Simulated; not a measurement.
# NiCl2: which magnetic order is lowest, part 2 of 2

A self-consistent run ends on one state, which hangs on the start. Several orders of NiCl2 are therefore started and their energies compared.

Plane-wave spin-polarised DFT; first run at PBE with U = 6 eV on Ni d; each input names its own settings.

So far, largest site moment (μB): step 2 (order 1, typed as ferro +) 1.72; step 3 (order 2, typed as antiferro q=(0,0,1/2) +−) 1.72; step 4 (run 3 (antiferro q=(1/2,1/2,1/2) +−)) 1.71; step 5 (start 4: antiferro q=(0,1/2,1/2) +−) 1.72.

The database entry behind the starting cell differs from later determinations by our own check (an axis about 1.8 % long against later determinations), so it need not match the best structure at ambient conditions.

## 6. Order 5, typed as ferro +

Level of this step: PBE with U = 6 eV on Ni d; plane-wave spin-polarised DFT, collinear, PAW, self-consistent single point; PAW set soft_1.

The same order again, its shells started from the orbital state of the lowest run.

Contents of input.yaml:

```yaml
crystal:
  lattice:
    - [1.7715, 1.0227760019, 5.7783333333]
    - [-1.7715, 1.0227760019, 5.7783333333]
    - [0.0, -2.0455520037, 5.7783333333]
  atoms:
    - { symbol: Ni, position: [0.0, 0.0, 0.0], spin: 2.0 }
    - { symbol: Cl, position: [0.25, 0.25, 0.25] }
    - { symbol: Cl, position: [0.75, 0.75, 0.75] }
magnetization:
  spin_polarized: true
kpoints:
  mp_grid: { grid: [8, 8, 8] }
hamiltonian:
  xc: pbe
  hubbard:
    occupation_matrices:
      a0_more:
        matrix:
          - [0.998, 0.0, 0.0, 0.0, 0.0]
          - [0.0, 0.998, 0.0, 0.0, 0.0]
          - [0.0, 0.0, 0.998, 0.0, 0.0]
          - [0.0, 0.0, 0.0, 0.998, 0.0]
          - [0.0, 0.0, 0.0, 0.0, 0.998]
      a0_less:
        matrix:
          - [0.9976, 0.0, 0.0, 0.0, 0.0]
          - [0.0, 0.4366, 0.0, 0.0, 0.3909]
          - [0.0, 0.0, 0.4366, 0.3909, 0.0]
          - [0.0, 0.0, 0.3909, 0.7249, 0.0]
          - [0.0, 0.3909, 0.0, 0.0, 0.7249]
    sites:
      - { site: 0, l: d, u_eff: 6.0, starting_ns: [{ spin: up, occupation_matrix: a0_more }, { spin: down, occupation_matrix: a0_less }] }
    projectors: ortho-atomic
  pseudopotentials: { kind: paw, paw: { folder: soft_1 } }
scf:
  occupations: { method: fermi_dirac, width: 0.05 }
  lower_state_search: "off"
checkpoint:
  write: ground.run
  compress: false
  write_wavefunctions: false
  write_every: 100000
```

Started as:

```
$ dft run input.yaml --threads 4 --pin off --max-ram 8192MiB --backend cpu --events-out ev --progress --plain --runs-dir out
```

Numbers of over 12 decimals in the logs are rounded to 6 here.

Log:

```text
[...]
Crystal: 3 atoms, lattice volume = 62.817 Å³
Basis set: ecut = 420 eV, 1219 PW (Γ), FFT grids on a1−a3, a2−a3, a3
Bands: 21, of which v1, the nominal top of the filled ones, is band 16 counted from 1 (15 counted from 0)
Symmetry: 12 space group operations
[...]
k-points: 65 of 512
[...]
Starting moments: Σ|m| = 2 μB on 1 of 3 sites
[...]
Per-site moments (μB) at R_I (Å): [(1.715013, 1.032990), (0.114537, 1.032990), (0.114537, 1.032990)]
Free energy (F): -7999.294353 eV
[...]
Internal energy: -7999.294353 eV  (E = F + TS)
E sigma→0 (E₀):  -7999.294353 eV
Fermi energy:    5.370043 eV
[...]
--- Specified on-site occupations, and those of the state reported ---
  electrons in the specified blocks: 8.3106 specified, 8.3131 found
[...]
Occupation matrices written to <dir>
[key lines of the parts left out:]
SCF converged after 13 iterations
Magnetization: 2.0000 μB (17.0000 up, 15.0000 down)
```

Wall time 6 s (4 threads of Arm Neoverse N1, shared host); peak memory 0.5 GiB; 23 s of CPU time.

The run ends ferromagnetic, with moments up to 1.72 μB.

It ends on the same state as the earlier run of this order.

## 7. Run 6 (antiferro q=(0,0,1/2) +−)

An open shell under U can end in several orbital states, so this order is run again from the occupation matrices of the lowest run so far.

input.yaml: that of step 6 with these lines changed.

```diff
@@ -4,7 +4,10 @@
     - [-1.7715, 1.0227760019, 5.7783333333]
-    - [0.0, -2.0455520037, 5.7783333333]
+    - [0.0, -4.0911040074, 11.5566666666]
   atoms:
     - { symbol: Ni, position: [0.0, 0.0, 0.0], spin: 2.0 }
-    - { symbol: Cl, position: [0.25, 0.25, 0.25] }
-    - { symbol: Cl, position: [0.75, 0.75, 0.75] }
+    - { symbol: Ni, position: [0.0, 0.0, 0.5], spin: -2.0 }
+    - { symbol: Cl, position: [0.25, 0.25, 0.125] }
+    - { symbol: Cl, position: [0.25, 0.25, 0.625] }
+    - { symbol: Cl, position: [0.75, 0.75, 0.375] }
+    - { symbol: Cl, position: [0.75, 0.75, 0.875] }
 magnetization:
@@ -12,3 +15,3 @@
 kpoints:
-  mp_grid: { grid: [8, 8, 8] }
+  mp_grid: { grid: [8, 8, 4] }
 hamiltonian:
@@ -33,2 +36,3 @@
       - { site: 0, l: d, u_eff: 6.0, starting_ns: [{ spin: up, occupation_matrix: a0_more }, { spin: down, occupation_matrix: a0_less }] }
+      - { site: 1, l: d, u_eff: 6.0, starting_ns: [{ spin: up, occupation_matrix: a0_less }, { spin: down, occupation_matrix: a0_more }] }
     projectors: ortho-atomic
```

Log:

```text
[...]
Crystal: 6 atoms, lattice volume = 125.634 Å³
Basis set: ecut = 420 eV, 2451 PW (Γ)
Bands: 41, of which v1, the nominal top of the filled ones, is band 32 counted from 1 (31 counted from 0)
Symmetry: 4 space group operations
[...]
k-points: 78 of 256
[...]
Starting moments: Σ|m| = 4 μB on 2 of 6 sites
[...]
Free energy (F): -15998.579913 eV
[...]
Internal energy: -15998.579913 eV  (E = F + TS)
E sigma→0 (E₀):  -15998.579913 eV
Fermi energy:    5.374408 eV
[...]
--- Specified on-site occupations, and those of the state reported ---
  electrons in the specified blocks: 16.6212 specified, 16.6199 found
[...]
Occupation matrices written to <dir>
[key lines of the parts left out:]
SCF converged after 16 iterations
Magnetization: 0.0000 μB (32.0000 up, 32.0000 down)
```

Elapsed: 18 s, on 4 threads; peak memory 1 GiB.

The run ends antiferromagnetic, with moments up to 1.72 μB, 1.47 meV an atom above the first run in free energy.

It ends on the same state as the earlier run of this order.

## 8. The states side by side

Lowest of the starts tried; no proof of the ground state. Ranking, by row:

```csv
typed order,final state,order kept,energy over the lowest (meV an atom),energy (meV a magnetic atom),largest moment (μB),net moment (μB a cell),atoms
"antiferro q=(1/2,1/2,1/2) +-",antiferromagnetic,yes,0,0,1.713,0,6
ferro +,ferromagnetic,yes,0.533,1.598,1.715,2,3
"antiferro q=(0,0,1/2) +-",antiferromagnetic,yes,1.998,5.994,1.719,0,6
"antiferro q=(0,1/2,1/2) +-",antiferromagnetic,yes,2.441,7.322,1.72,0,6
```

## 9. Do the couplings give these energies?

Couplings from a run on the lowest state (constrained moments), for some of the shells:

```csv
pair,distance (Å),mean J (meV),range within the shell (meV)
Ni–Ni,3.54,0.764,0
Ni–Ni,6.13,0.0089,0.0050
Ni–Ni,7.08,-0.137,0.043
Ni–Ni,7.92,-0.0120,0
Ni–Ni,9.37,-2.8e-4,0
Ni–Ni,10.02,-5.5e-4,0
```

With E = −Σ J e·e over ordered pairs, summed pair by pair out to 10.63 Å, the orders cost (meV a magnetic atom):

```csv
typed order,self-consistent,from the couplings
"antiferro q=(1/2,1/2,1/2) +-",0.0,0.0
ferro +,1.6,1.6
"antiferro q=(0,0,1/2) +-",6.0,6.3
"antiferro q=(0,1/2,1/2) +-",7.3,7.6
```

## 10. What came out

| Property | Result |
| --- | --- |
| lowest state found | antiferromagnetic (typed antiferro q=(1/2,1/2,1/2) +−) |
| largest site moment in that state | 1.71 μB |
| net moment a cell in that state | 0 μB |
| next state | ferromagnetic, 1.60 meV a magnetic atom higher |

Of the runs that finished, the antiferromagnetic state from the start «antiferro q=(1/2,1/2,1/2) +−» lies lowest, with moments up to 1.71 μB, 1.6 meV a magnetic atom below the next, a ferromagnetic state. The two lowest states lie so close that the mesh, the functional or spin–orbit coupling could swap them. The moments on Ni change by no more than 1 % between the orders, so they keep their size. The couplings rank the orders as the self-consistent runs do; the largest miss is 0.314 meV, on an order at 5.99 meV.

To bear in mind: Only the starts of this study were tried; further patterns, canted and longer-period orders are not in the ranking. The cell is a database entry; whether it is the phase that this substance takes at low temperature was not checked, so the results belong to this structure alone. The program's own search for lower states was off in the run that this rests on.

[Logs and program files are shortened in this print: banners, set-up blocks, solver, clock and traceback lines can be left out without a mark of their own.]

[Logs are printed without paths, hosts, clocks, repeated set-up lines and the standing remarks that a program may print on its own settings, such as how far it seeks lower states.]

[Hosts, paths, dates, database ids (printed as entryN), source tags and the programs' standing remarks are cut or masked in the printed files.]

[Where a cell is said to come from a database of computed structures, the database is the Materials Project.]
